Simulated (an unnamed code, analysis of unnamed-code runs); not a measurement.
# A hop of F in Cs2HgF4 (I4/mmm), charge +1, part 4 of 4

How high is the barrier when F changes place in Cs2HgF4 (I4/mmm)? The case: V_F hop (3.2 Å), charge +1, in a cell of 28 host atoms with 1 F taken out.

unnamed code; plane-wave PAW DFT, PBEsol; nudged elastic band between two relaxed defect structures at fixed charge in a uniform background.

So far: The structure; Relaxation of the start point, charge +1; Relaxation of the end point, charge +1; Nudged elastic band, charge +1.

## 4. Nudged elastic band, charge +1 (continued)

Track of the atom that was set to move:

```
image  x (Å)   y (Å)  z (Å)  nearest neighbour  distance (Å)
    0  4.642  -2.446  0.099                 Hg         2.235
    1  4.654  -2.482   0.35                 Hg         2.228
    2  4.653  -2.575  0.684                 Hg         2.212
    3  4.647  -2.773  1.044                 Hg         2.175
    4  4.641  -3.043  1.377                 Hg         2.145
    5  4.639   -3.36  1.675                 Hg         2.133
    6  4.638  -3.697   1.92                 Hg         2.137
    7  4.637  -4.026   2.08                 Hg         2.143
    8  4.652  -4.333  2.141                 Hg         2.138
```

The band met its tolerance of 0.03 eV/Å after 9 iterations, with image 4 on top (the start counts as 0). F14, which moves farthest between the ends, has 2 Hg at 2.23 to 2.45 Å nearest at the start and 1 Hg at 2.15 Å at the top.

## 5. Saddle search from image 4

A minimum-mode search from an image of the band needs no end points, and checks the top by another method.

This step: plane-wave PAW DFT, PBEsol; minimum-mode saddle search in a defect supercell, started from an image of the band.

Input file qp1.saddle/input.yaml:

```yaml
crystal:
  lattice:
    - [0.0, -9.3073282, 0.0]
    - [9.3073282, 0.0, 0.0]
    - [-2.32683205, 2.32683205, 7.13660657]
  atoms:
    - { symbol: Cs, position: [0.17991801, 0.16819453, 0.71261358] }
    - { symbol: Cs, position: [0.31072065, 0.29292796, 0.28924967] }
    - { symbol: Hg, position: [-0.00375138, -0.00630846, -0.01328744] }
    - { symbol: F, position: [0.06514771, 0.07129138, 0.30180092] }
    - { symbol: F, position: [0.41953624, 0.42647159, 0.68008221] }
    - { symbol: F, position: [0.00363517, 0.24680128, -0.00395927] }
    - { symbol: F, position: [0.24588218, -0.00589447, -0.01416089] }
    - { symbol: Cs, position: [0.18324362, 0.68459619, 0.7043228] }
    - { symbol: Cs, position: [0.31448011, 0.84911402, 0.29044565] }
    - { symbol: Hg, position: [0.00213051, 0.50010451, 0.00572513] }
    - { symbol: F, position: [0.0540299, 0.57225491, 0.29968775] }
    - { symbol: F, position: [0.42668073, 0.92323444, 0.69453566] }
    - { symbol: F, position: [0.00330629, 0.74471529, -0.01122044] }
    - { symbol: F, position: [0.37513811, 0.54682654, 0.1929554] }
    - { symbol: Cs, position: [0.68003876, 0.17695726, 0.71755731] }
    - { symbol: Cs, position: [0.83193241, 0.30522909, 0.28377719] }
    - { symbol: Hg, position: [0.50062524, 0.00173448, 0.00274494] }
    - { symbol: F, position: [0.5782952, 0.07849198, 0.31003759] }
    - { symbol: F, position: [0.97199814, 0.4247796, 0.71407529] }
    - { symbol: F, position: [0.5051201, 0.25662407, 0.00856296] }
    - { symbol: F, position: [0.74839945, -0.0029496, -0.00774] }
    - { symbol: Cs, position: [0.66927018, 0.68550307, 0.71839566] }
    - { symbol: Cs, position: [0.82690535, 0.82853803, 0.27698383] }
    - { symbol: Hg, position: [0.49206187, 0.4966412, -0.01244719] }
    - { symbol: F, position: [0.91641503, 0.91729, 0.67660435] }
    - { symbol: F, position: [0.50330016, 0.74807819, 0.007005] }
    - { symbol: F, position: [0.73960035, 0.50079345, -0.00278145] }
total_charge: 1
basis:
  ecutwfc: 420
  xc_grid: 2
hamiltonian:
  xc: pbesol
kpoints:
  mp_grid: { grid: [1, 1, 1], shift: [0.25, 0.25, 0.25] }
scf:
  occupations: { method: fixed }
  max_iter: 120
output:
  forces: true
saddle:
  mode_guess:
    - [-0.0455, 0.017, -0.0258]
    - [0.0151, -0.0059, 0.0154]
[... 2 atom lines left out ...]
    - [-0.0395, 0.0034, 0.075]
[... 3 atom lines left out ...]
    - [-0.0111, -0.0123, -0.0058]
    - [0.0022, 0.1126, -0.0519]
    - [-0.0001, -0.0468, -0.0303]
[... 2 atom lines left out ...]
    - [-0.0086, -0.658, 0.707]
[... 5 atom lines left out ...]
    - [-0.0312, 0.0312, -0.0469]
[... 1 atom line left out ...]
    - [0.0226, 0.0491, -0.0817]
[... 1 atom line left out ...]
    - [-0.0014, 0.0668, 0.0039]
[... 1 atom line left out ...]
    - [0.0288, 0.031, -0.0645]
    - [-0.0013, -0.0104, -0.0178]
  f_tol: 0.05
  max_steps: 30
  order_check: false
  dr2_threshold: 1.0e-08
```

Command:

```
dft run input.yaml --threads 4 --pin off --max-ram 7536MiB --backend cpu --events-out ev --progress --plain --runs-dir out
```

Numbers of over 12 decimals in the logs are rounded to 6 here.

The log of the run:

```text
[...]
Warning: saddle: disabling space-group detection — the unstable mode generally breaks the start geometry's symmetry, and a symmetrised force would hide it, so no spatial operation reduces the k-mesh or symmetrises the density; [...]
[...]
saddle search: every force call converges dr2 to 1.0e-8 eV
Crystal: 27 atoms, lattice volume = 618.218 Å³
Basis set: ecut = 420 eV, 12065 PW (Γ), exchange–correlation on 128×128×108 points (8 copies of the dense FFT grid, shifted against one another)
Bands: 155, of which v1, the nominal top of the filled ones, is band 128 counted from 1 (127 counted from 0)
Symmetry: 1 space group operations
k-points: 1
[...]
SCF iter   1: F=—  HF=-111387.689684 eV  |F-HF|=—  |Δ(HF+E_count)|=         —  Δρ=9.23e-3  dr2=5.63e-1  ethr=1.77e-3  ⟨swp⟩=5.0  Hψ=457  notcnv=0  defer=25
[...]
- { symbol: F, position: [0.375525, 0.548504, 0.195523] }
    - { symbol: Cs, position: [0.680415, 0.175763, 0.717868] }
    - { symbol: Cs, position: [0.833539, 0.304956, 0.284550] }
    - { symbol: Hg, position: [0.501185, 0.001925, 0.002728] }
[...]
- { symbol: F, position: [0.749515, -0.002726, -0.006127] }
    - { symbol: Cs, position: [0.671746, 0.687797, 0.717733] }
    - { symbol: Cs, position: [0.827919, 0.828620, 0.277093] }
    - { symbol: Hg, position: [0.493821, 0.497403, -0.009444] }
    - { symbol: F, position: [0.910611, 0.913076, 0.676135] }
    - { symbol: F, position: [0.504086, 0.747190, 0.004731] }
    - { symbol: F, position: [0.738095, 0.501277, -0.008333] }
  unstable mode:
  mode_guess:
    - [-0.04486513, 0.03393580, -0.04259900]
    - [0.01728051, 0.01205050, -0.00210219]
    - [-0.00347813, 0.01745219, -0.00672628]
    - [0.00004084, 0.02725740, -0.01529115]
    - [-0.03590686, 0.01648762, 0.05035158]
[...]
- [-0.00049230, 0.08571303, -0.01799451]
    - [0.00731351, -0.01704821, -0.00874935]
    - [0.02511308, 0.04818604, -0.08007317]
    - [0.00130332, 0.00871492, -0.03532369]
[key lines of the parts left out:]
SCF converged after 8 iterations
Free energy (F): -111387.530040 eV
Fermi energy:    4.245812 eV
```

Wall time 1.7 min (4 threads of AMD EPYC 9R45, shared host); peak memory 0.95 GiB.

This step gave:

```yaml
free_energy: -111387.5300 eV
barrier_forward: 0.1986 eV
barrier_of_band: 0.1992 eV
```

This gives 0.199 eV against the band's 0.199 eV: both methods end at the same energy.

## 6. What came out

```json
{
  "barrier forward": "0.20 eV",
  "barrier backward": "0.21 eV",
  "end less start": "-0.01 eV",
  "hop length": "2.78 Å",
  "band iterations, as the log counts them": "9",
  "saddle search from image 4": "0.20 eV"
}
```

**Reading.** The top of the band lies 0.20 eV above the start and 0.21 eV above the end. With an assumed prefactor of 1e13 per second it gives one hop a second along this one path at about 80 K; whether such hops link up through the crystal wasn't checked. At the top F14 stands 2.15 Å from its nearest Hg, 0.09 Å closer than at the start. No image-charge correction is applied; it largely cancels along a path if the charge stays localised alike. Keep in mind: one k-point off the zone centre stands for the whole zone; periodic copies of the defect are only 7.9 Å apart; spin–orbit coupling, which can matter with heavy atoms, is left out.

[Logs are printed without paths, hosts, clocks, repeated set-up lines and the standing remarks that a program may print on its own settings, such as how far it seeks lower states.]

[Hosts, paths, dates, database ids (printed as entryN), source tags and the programs' standing remarks are cut or masked in the printed files.]
